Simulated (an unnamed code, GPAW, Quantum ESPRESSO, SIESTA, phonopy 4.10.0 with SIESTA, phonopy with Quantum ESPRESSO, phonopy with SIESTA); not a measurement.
# Hf (Hafnium): phonons from several programs, part 2 of 2

Wanted: supercells of Hf (Hafnium) of one size, with several sources of forces.

Quantum ESPRESSO 7.5; DFT LDA, plane waves, GBRV ultrasoft pseudopotentials (first level; the others are named where they enter).

So far. Step 8 (The level's own cell, SIESTA LDA DZP): Its volume is 1.4 % below that of the first level. Step 9 (Displaced cells, SIESTA LDA DZP (own cell)): The largest force component is 0.15 eV/Å.

## Step 10: From forces to phonons, SIESTA LDA DZP (own cell)

The input, phonons.py:

```python
import numpy as np
import phonopy

ph = phonopy.load('phonopy_disp.yaml', produce_fc=False, is_nac=False)
f = np.load('forces.npy')
ph.forces = f - f.mean(axis=1, keepdims=True)
ph.produce_force_constants()
ph.symmetrize_force_constants()
ph.run_mesh([2, 2, 2], is_gamma_center=True)
for q, w, x in zip(ph.mesh.qpoints, ph.mesh.weights, ph.mesh.frequencies):
    print('q', np.round(q, 4), 'weight', w, 'THz', np.round(x, 3))
ph.run_mesh([15, 15, 15], is_gamma_center=True)
ph.run_thermal_properties(temperatures=[100, 300], cutoff_frequency=0.05)
for t, F, S, C in zip(*ph.thermal_properties.thermal_properties):
    print(f'T {t:.0f} K  F {F:.3f} kJ/mol  S {S:.3f} J/K/mol  Cv {C:.3f} J/K/mol')
```

Command:

```console
> python phonons.py
```

Worked out from the results:

| Property | Result |
| --- | --- |
| highest optical zone-centre mode (no LO-TO term) | 126.2 cm⁻¹ |
| lowest optical zone-centre mode | 70.79 cm⁻¹ |
| lowest mode on the q mesh (acoustic ones at the zone centre apart) | 48.89 cm⁻¹ |

No LO-TO term; unit eigenvectors of the mass-weighted matrix. Modes at Γ:

```
mode  frequency (cm⁻¹)
   1               0.0
   2               0.0
   3               0.0
   4              70.8
   5              70.8
   6             126.2
```

Frequencies (cm⁻¹) at each irreducible wavevector; negative means imaginary. Frequencies by wavevector:

```
q (fractions)  star  mode 1  mode 2  mode 3  mode 4  mode 5  mode 6
        0 0 0     1       0       0       0   70.79   70.79   126.2
     -0.5 0 0     3   59.36   71.47   122.8   131.9   138.1   147.3
     0 0 -0.5     1   48.89   48.89   48.89   48.89   115.5   115.5
  -0.5 0 -0.5     3   97.35   97.35   101.5   101.5   159.5   159.5
```

Phonopy, no LO-TO term. Phonon branches along the path, in cm⁻¹:

```
    point  branch 1  branch 2  branch 3  branch 4  branch 5  branch 6
        Γ         0         0         0        71        71       126
  halfway        41        46        94       101       119       131
        M        59        72       123       132       138       147
  halfway        82        84       126       127       134       147
        K       105       108       108       128       128       147
  halfway        54        60        92       117       123       131
        Γ         0         0         0        71        71       126
  halfway        26        26        65        65        71       128
        A        49        49        49        49       116       116
  halfway        77        77        83        83       138       138
        L        97        97       102       102       160       160
  halfway        93        93       114       114       159       159
        H        93        93       122       122       158       158
  halfway        80        80        92        92       142       142
        A        49        49        49        49       116       116
jump to L        97        97       102       102       160       160
  halfway        73        87       116       119       144       158
        M        59        72       123       132       138       147
jump to H        93        93       122       122       158       158
  halfway        99        99       109       140       145       145
        K       105       108       108       128       128       147
```

The highest mode goes from 154 cm⁻¹ in the first level to 161 cm⁻¹, in a cell 1.4 % smaller, which alone would push it that way.

## Step 11: Side by side: Quantum ESPRESSO LDA GBRV ultrasoft 40 (own cell) and SIESTA LDA DZP (own cell)

Modes are matched by rank at each shared wavevector, so modes of unlike symmetry can be paired where their order differs.

Numbers from this step:

```yaml
root_mean_square_difference: 4.81 cm⁻¹
largest_difference: 11.84 cm⁻¹
root_mean_square_difference_on_the_path: 4.4 cm⁻¹
largest_difference_on_the_path: 11.8 cm⁻¹
```

The 12 of 21 modes that differ most. Frequencies side by side:

```
q (reciprocal lattice)  mode  Quantum ESPRESSO LDA GBRV ultrasoft 40 (own cell) (cm⁻¹)  SIESTA LDA DZP (own cell) (cm⁻¹)
                 0 0 0     6                                                     114.4                             126.2
              -0.5 0 0     1                                                     61.39                             59.36
              -0.5 0 0     2                                                     68.79                             71.47
              -0.5 0 0     3                                                     120.2                             122.8
              -0.5 0 0     4                                                     125.6                             131.9
              -0.5 0 0     5                                                       133                             138.1
              -0.5 0 0     6                                                     138.9                             147.3
              0 0 -0.5     1                                                     49.91                             48.89
              0 0 -0.5     5                                                     109.5                             115.5
              0 0 -0.5     6                                                     109.5                             115.5
           -0.5 0 -0.5     5                                                       152                             159.5
           -0.5 0 -0.5     6                                                       152                             159.5
```

Lines: Quantum ESPRESSO LDA GBRV ultrasoft 40 (own cell). The phonon branches at the labelled points (cm⁻¹):

```
  point  branch 1  branch 2  branch 3  branch 4  branch 5  branch 6
      Γ         0         0         0        72        72       114
halfway        43        44        89        99       114       122
      M        61        69       120       126       133       139
halfway        81        81       120       123       129       139
      K       103       104       104       123       123       141
halfway        53        59        90       112       119       122
      Γ         0         0         0        72        72       114
halfway        27        27        66        66        68       118
      A        50        50        50        50       110       110
halfway        77        77        82        82       131       131
      L        97        97       100       100       152       152
halfway        93        93       111       111       152       152
      H        94        94       119       119       152       152
halfway        80        80        90        90       136       136
      A        50        50        50        50       110       110
      L        97        97       100       100       152       152
halfway        74        86       114       115       138       149
      M        61        69       120       126       133       139
      H        94        94       119       119       152       152
halfway        98        98       107       134       139       139
      K       103       104       104       123       123       141
```

The same for SIESTA LDA DZP (own cell):

```
point  branch 1  branch 2  branch 3  branch 4  branch 5  branch 6
    Γ         0         0         0        71        71       126
    M        59        72       123       132       138       147
    K       105       108       108       128       128       147
    Γ         0         0         0        71        71       126
    A        49        49        49        49       116       116
    L        97        97       102       102       160       160
    H        93        93       122       122       158       158
    A        49        49        49        49       116       116
    L        97        97       102       102       160       160
    M        59        72       123       132       138       147
    H        93        93       122       122       158       158
    K       105       108       108       128       128       147
```

Differences on the mesh leave out the acoustic modes at Γ and count each listed wavevector once.

The largest difference on the solved modes is 11.8 cm⁻¹, 7.7 % of the first level's highest frequency, between 114 and 126 cm⁻¹ as paired by rank.

## Step 12: The ladder

Results are set side by side.

No LO-TO term in any row. Ladder, by row:

```
                                            level  volume (Å³/atom)  highest (cm⁻¹)  mean of the real modes (cm⁻¹)  deepest imaginary point, path included (cm⁻¹; 0: none)  zero-point energy (eV/cell)  supercell
Quantum ESPRESSO LDA GBRV ultrasoft 40 (own cell)             20.93           153.5                          101.9                                                       0                       0.0379      2x2x2
                        SIESTA LDA DZP (own cell)             20.64           161.3                            105                                                       0                      0.03906      2x2x2
```

The highest mode spans 153.5 to 161.3 cm⁻¹ over the rows.

## Step 13: What came out

| Quantity | Value |
| --- | --- |
| space group after relaxation | P6_3/mmc |
| highest optical zone-centre mode (no LO-TO term) (first level) | 114.4 cm⁻¹ |
| lowest mode on the q mesh (acoustic ones at the zone centre apart) (first level) | 49.9 cm⁻¹ |
| highest frequency, Quantum ESPRESSO LDA GBRV ultrasoft 40 (own cell) | 153.5 cm⁻¹ |
| highest frequency, SIESTA LDA DZP (own cell) | 161.3 cm⁻¹ |

Each in its own relaxed cell, SIESTA LDA DZP misses Quantum ESPRESSO LDA GBRV ultrasoft 40 by 3.1 % of its highest frequency (root mean square). With Quantum ESPRESSO LDA, Hf (Hafnium) is stable on the wavevectors solved, and its spectrum reaches 154 cm⁻¹. Where modes are paired by rank, a crossing of modes can hide larger changes than these shares show. No phonons were obtained from GPAW LDA. These are harmonic frequencies at zero temperature: anharmonic shifts and linewidths and thermal expansion are left out. Spin-orbit coupling is left out, which can matter for the heavy elements here. In a metal the frequencies hang on the k mesh and the smearing, most of all near Kohn anomalies. The unnamed code's run uses PAW files made for PBE under another functional. The q mesh stands for a supercell only 6.2 Å across, so branches between the solved wavevectors are rough. The electrons are smeared by 0.1 eV in the forces, which acts like an electron temperature; in a metal or semimetal, modes can move by several per cent with it and with the k mesh.

Source: calculation with phonopy 4.10.0 with SIESTA.

Measured cost of this study's runs, whether or not they are used above (LDA, Hf), on shared hosts:

| program | run | atoms | k-mesh | cutoff | basis | supercell | hardware | wall time |
| --- | --- | --- | --- | --- | --- | --- | --- | --- |
| unnamed code | SCF | 2 | 6×6×4 | 420 eV | – | – | 4 threads of Arm Neoverse V2 | 0.59 s |

[Host names and launcher messages were left out of these logs when they were recorded.]

[Logs are printed without paths, hosts, clocks, repeated set-up lines and the standing remarks that a program may print on its own settings, such as how far it seeks lower states.]

[Hosts, paths, dates, database ids (printed as entryN), source tags and the programs' standing remarks are cut or masked in the printed files.]
